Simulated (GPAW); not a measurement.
# TePb: accuracy against cost in an optics calculation

Numerical settings are varied one series at a time, to find where the response of TePb stops changing and what that costs.

Program: GPAW 26.7.0. Level of theory: DFT, PBE, plane-wave PAW (GPAW data sets), scalar-relativistic, RPA, optical limit. Results are calculated unless marked as measured.

Report form: the programs' logs are mostly left out.

**1. The starting structure**

The structure is cubic, space group Fm-3m (No. 225). The conventional cell has a = 6.462 Å, b = 6.462 Å, c = 6.462 Å, α = 90.00°, β = 90.00°, γ = 90.00°. Nearest to Pb lie 6 Te at 3.23 Å. Nearest to Te lie 6 Pb at 3.23 Å. Farther neighbours and most contacts between anions are not listed.

**2. Ground state**

First the ground state: is it a metal or has it a gap?

gs.py

```python
from ase import Atoms
from ase.dft.bandgap import bandgap
from gpaw import GPAW, PW, FermiDirac

atoms = Atoms(['Pb', 'Te'],
              cell=[[0.000000000000, 3.231000000000, 3.231000000000],
                    [3.231000000000, 0.000000000000, 3.231000000000],
                    [3.231000000000, 3.231000000000, 0.000000000000]],
              scaled_positions=[[0.000000000000, 0.000000000000, 0.000000000000],
                                [0.500000000000, 0.500000000000, 0.500000000000]],
              pbc=[True, True, True])
atoms.calc = GPAW(mode=PW(500), xc='PBE', kpts={'size': (6, 6, 6), 'gamma': True},
                  occupations=FermiDirac(0.05), maxiter=150, txt='gs.txt')
print('energy (eV)', atoms.get_potential_energy())
print('Fermi level (eV)', atoms.calc.get_fermi_level())
print('valence electrons', atoms.calc.get_number_of_electrons())
print('gap (eV)', bandgap(atoms.calc, output=None)[0])
print('direct gap (eV)', bandgap(atoms.calc, direct=True, output=None)[0])
atoms.calc.write('gs.gpw')
```

Started as:

```bash
$ OMP_NUM_THREADS=1 python gs.py
```

Elapsed: 7.2 s, on 1 thread of Arm Neoverse V1, shared host; peak memory 0.17 GiB.

There is a gap, 0.69 eV on this mesh (points off the mesh can give less), so no carriers' term is needed.

**3. Bands for the response**

The response needs many more empty bands than the density does.

nscf.py

```python
from ase.dft.bandgap import bandgap
from gpaw import GPAW, FermiDirac

calc = GPAW('gs.gpw').fixed_density(kpts={'size': (9, 9, 9), 'gamma': True}, nbands=69, convergence={'bands': 63},
                                    occupations=FermiDirac(0.001), txt='nscf.txt')
print('gap (eV)', bandgap(calc, output=None)[0])
print('direct gap (eV)', bandgap(calc, direct=True, output=None)[0])
print('top band over the Fermi level (eV)', min(calc.get_eigenvalues(kpt=k)[62] for k in range(len(calc.get_ibz_k_points()))) - calc.get_fermi_level())
calc.write('full.gpw', mode='all')
```

Started as:

```bash
$ OMP_NUM_THREADS=1 python nscf.py
```

Wall time 2.6 min (1 thread); peak memory 0.25 GiB.

**4. Dielectric function, RPA**

Transitions between filled and empty bands, summed over the zone, give the optical response, so mesh, band count and broadening shape it.

The induced potential is part of this response.

df.py

```python
from gpaw.response.df import DielectricFunction

df = DielectricFunction('full.gpw', frequencies={'type': 'nonlinear', 'domega0': 0.03, 'omega2': 8},
                        ecut=60,
                        eta=0.15,
                        nbands=63,
                        txt='df.txt')
for direction in ['x']:
    df.get_dielectric_function(xc='RPA', direction=direction, filename=f'df_{direction}.csv')
```

Started as:

```bash
$ OMP_NUM_THREADS=1 python df.py
```

The job ended after 15 s (1 thread; peak memory 0.35 GiB).

Sum at mesh points, not converged in k; values under the direct gap are tails of Lorentzian lines. The Im ε, E ∥ x by photon energy; read off at these points:

photon energy (eV), Im ε, E ∥ x and a bar:
```
     0.00        0.0 
     0.50        1.3 #
     1.00        5.3 ##
     1.50       23.7 ###########
     1.91       64.2 ##############################
     2.00       58.8 ###########################
     2.50       32.0 ###############
     3.00       11.5 #####
     3.50        7.4 ###
     4.00        3.9 ##
     4.50        3.0 #
     5.00        2.0 #
     5.50        2.2 #
     6.00        2.9 #
     6.50        3.0 #
     7.00        3.8 ##
     7.50        3.2 #
     8.00        2.2 #
     8.50        1.5 #
     9.00        1.6 #
     9.50        1.1 #
    10.00        1.4 #
    10.50        1.0 
    11.00        1.1 
    11.50        0.8 
    12.00        0.7 
    12.50        0.6 
    13.00        0.5 
    13.50        0.6 
    14.00        0.3 
    14.50        0.4
```

The Im ε, E ∥ x has its highest peak at 1.91 eV. 

**5. K-mesh of the sum at mesh points**

A plain sum over mesh points converges slowly, because sharp features of the joint density of states are sampled at few places.

df.py, as its differences from that of step 4:

```diff
@@ -5,3 +5,3 @@
                         eta=0.15,
-                        nbands=63,
+                        nbands=43,
                         txt='df.txt')
```

Each run of this series follows a band step on its own mesh, and only the first axis is run.

```csv
k-mesh of the sum at mesh points,"electronic dielectric constant ε∞, mean over x, y and z (by symmetry where fewer were run)",against the last (%),curve against the last (%),time,memory (GiB)
4×4×4,41.05,+52.16,45.3,24 s,0.33
5×5×5,27.54,+2.08,27.8,29 s,0.33
7×7×7,26.59,-1.41,16.3,53 s,0.33
9×9×9,26.98,+0.00,0.0,2.9 min,0.35
```

The curve's departure is the area between Im ε of a run and of the last, over the area under the last, as far as both reach. Times are for 1 thread of Arm Neoverse V1, shared host, the bands' step included.

The Im ε has structure finer than the step of the table below, so its rows give means over 0.5 eV, whole bins alone (the curve runs from 0 to 15.0 eV). Peaks (eV: height): 4×4×4 1.25: 68.7, 2.06: 50.1; 7×7×7 2.10: 57.9; 9×9×9 1.91: 64.3.

The runs together. Table of Im ε by photon energy; means over each step:

```csv
photon energy (eV),4×4×4,7×7×7,9×9×9
0.5,7.72,1.33,1.38
1.0,32.8,6.21,6.44
1.5,43.3,31.3,27.6
2.0,42.5,46.3,54.6
2.5,30.1,35.4,32.7
3.0,17.1,13.5,12.2
3.5,8.32,6.63,7.70
4.0,4.45,3.91,4.30
4.5,1.39,3.01,3.01
5.0,1.71,2.30,2.05
5.5,3.39,2.72,2.31
6.0,2.48,2.54,3.10
6.5,2.82,3.51,3.21
7.0,3.05,3.43,3.69
7.5,3.74,3.11,3.01
8.0,2.64,1.97,2.05
8.5,1.81,1.81,1.61
9.0,0.983,1.31,1.58
9.5,1.22,1.40,1.20
10.0,1.31,1.30,1.33
10.5,1.39,1.03,1.07
11.0,0.872,1.02,1.03
11.5,0.777,0.831,0.734
12.0,0.500,0.612,0.733
12.5,0.706,0.680,0.627
13.0,0.729,0.571,0.505
13.5,0.441,0.536,0.555
14.0,0.448,0.394,0.374
14.5,0.282,0.337,0.352
```

The last two runs still differ by 1.4 %, so the k-mesh of the sum at mesh points isn't converged to 1 % within this series. The curve still moves by 16 % between the last two runs.

**6. Number of bands**

Each empty band adds transitions at higher energy and a little to the static response.

df.py, as its differences from that of step 5:

```diff
@@ -5,3 +5,3 @@
                         eta=0.15,
-                        nbands=43,
+                        nbands=14,
                         txt='df.txt')
```

The other runs of the series differ from it in this setting alone.

```csv
number of bands,"electronic dielectric constant ε∞, mean over x, y and z (by symmetry where fewer were run)",against the last (%),time,memory (GiB)
14 bands,26.66,-1.15,2.7 min,0.31
18 bands,26.81,-0.60,2.7 min,0.32
26 bands,26.88,-0.36,2.7 min,0.32
42 bands,26.94,-0.14,2.8 min,0.34
63 bands,26.98,+0.00,2.9 min,0.35
```

Times are for 1 thread of Arm Neoverse V1, shared host, the bands' step included.

The runs together. Table of Im ε by photon energy; read off at these points:

```csv
photon energy (eV),14 bands,26 bands,63 bands
0.00,0,0,0
0.10,0.209,0.210,0.211
0.20,0.427,0.428,0.431
0.30,0.665,0.667,0.671
0.40,0.936,0.939,0.945
0.50,1.26,1.27,1.28
0.60,1.68,1.69,1.70
0.70,2.26,2.27,2.29
0.80,3.11,3.12,3.14
0.90,4.10,4.11,4.14
1.00,5.24,5.25,5.29
1.10,7.40,7.42,7.48
1.20,11.7,11.8,11.9
1.30,18.4,18.4,18.6
1.40,21.6,21.7,21.8
1.50,23.4,23.6,23.7
1.60,31.3,31.6,31.9
1.70,41.1,41.4,41.8
1.80,53.5,54.1,54.5
1.90,63.0,63.6,64.0
1.91,63.3,63.9,64.2
2.00,58.2,58.6,58.8
2.10,48.6,48.9,49.0
2.20,47.1,47.4,47.5
2.30,45.9,45.9,45.9
2.40,39.8,39.4,39.4
2.50,32.5,32.1,32.0
2.60,26.4,26.0,25.9
2.70,21.0,20.6,20.5
2.80,16.1,15.8,15.7
2.90,13.4,13.1,13.1
3.00,11.8,11.5,11.5
3.10,10.7,10.5,10.4
3.20,10.2,10.0,9.99
3.30,9.56,9.42,9.38
3.40,8.42,8.27,8.24
3.50,7.61,7.45,7.43
3.60,7.29,7.11,7.09
3.70,6.66,6.44,6.41
3.80,5.45,5.22,5.20
3.90,4.57,4.36,4.34
4.00,4.08,3.89,3.88
4.10,4.15,3.98,3.96
```

From 18 bands on, the result stays within 1 % of the last run, at 94 % of its time.

**7. Local-field cutoff**

This series holds local fields. The dielectric matrix grows with this cutoff, and its cost grows faster.

df.py

```python
from gpaw.response.df import DielectricFunction

df = DielectricFunction('full.gpw', frequencies={'type': 'nonlinear', 'domega0': 0.03, 'omega2': 8},
                        ecut=10,
                        eta=0.15,
                        nbands=63,
                        txt='df.txt')
for direction in ['x']:
    df.get_dielectric_function(xc='RPA', direction=direction, filename=f'df_{direction}.csv')
```

The other runs of the series differ from it in this setting alone.

```csv
local-field cutoff,"electronic dielectric constant ε∞, mean over x, y and z (by symmetry where fewer were run)",against the last (%),curve against the last (%),time,memory (GiB)
10 eV,29.18,+8.44,10.5,2.8 min,0.26
20 eV,28.1,+4.44,5.6,2.8 min,0.26
40 eV,27,+0.34,0.4,2.9 min,0.31
60 eV,26.98,+0.25,0.3,2.9 min,0.35
100 eV,26.92,+0.05,0.1,3 min,0.88
150 eV,26.91,+0.00,0.0,3.2 min,2
```

Times are for 1 thread of Arm Neoverse V1, shared host, the bands' step included.

The runs together. Table of Im ε by photon energy; read off at these points:

```csv
photon energy (eV),10 eV,60 eV,150 eV
0.00,0,0,0
0.50,1.40,1.28,1.27
1.00,5.85,5.29,5.27
1.50,26.9,23.7,23.6
1.88,71.3,63.5,63.2
1.91,71.2,64.2,63.9
2.00,63.3,58.8,58.6
2.50,31.0,32.0,32.0
3.00,11.2,11.5,11.5
3.50,7.45,7.43,7.44
4.00,3.87,3.88,3.88
4.50,3.09,3.03,3.04
5.00,2.17,1.96,1.96
5.50,2.93,2.22,2.22
6.00,4.13,2.89,2.89
6.50,4.14,2.98,2.98
7.00,5.10,3.79,3.78
7.50,3.34,3.16,3.17
8.00,2.47,2.16,2.16
8.50,1.88,1.54,1.54
9.00,1.95,1.58,1.58
9.50,1.57,1.09,1.09
10.00,1.61,1.36,1.36
10.50,1.07,1.01,1.01
11.00,1.03,1.06,1.07
11.50,0.791,0.764,0.765
12.00,0.839,0.729,0.730
12.50,0.606,0.575,0.577
13.00,0.491,0.456,0.457
13.50,0.557,0.575,0.577
14.00,0.399,0.350,0.351
14.50,0.387,0.350,0.350
```

From 40 eV on, the result stays within 1 % of the last run, at 88 % of its time. The whole curve is within 5 % from 40 eV on. The first run holds no local fields at all, since the cutoff lies under the shortest reciprocal vector.

**8. What came out**

```yaml
k_mesh_of_the_sum_at_mesh_points: not converged (26.98, 2.9 min)
number_of_bands: 18 bands (26.81, 2.7 min)
local_field_cutoff: 40 eV (27, 2.9 min)
```

What this shows: Settings that hold the static response within 1 %: local-field cutoff: 40 eV; number of bands: 18 bands. Not converged here: k-mesh of the sum at mesh points. The static response is most sensitive to the k-mesh of the sum at mesh points, where the cheapest run is off by 52.2 %. For the whole curve within 5 %: local-field cutoff: 40 eV. Converging each setting alone doesn't prove that they hold together. Convergence concerns the numerics only. Excitons and phonon-assisted transitions are missing; PBE gaps are as a rule too small, which pulls the onset down and ε∞ up, while the missing spin-orbit coupling works the other way with such heavy atoms. Spin-orbit coupling is left out although heavy atoms are present. In the base run the sum runs over mesh points 0.19 Å⁻¹ apart with no interpolation, so peaks are partly noise of the mesh; over so small a direct gap single mesh points weigh heavily, so ε∞, n and their changes from run to run can be far off.

[Machine, clock and banner lines and Python warnings are left out of the logs.]

[Logs are printed without paths, hosts, clocks, repeated set-up lines and the standing remarks that a program may print on its own settings, such as how far it seeks lower states.]

[Hosts, paths, dates, database ids (printed as entryN), source tags and the programs' standing remarks are cut or masked in the printed files.]
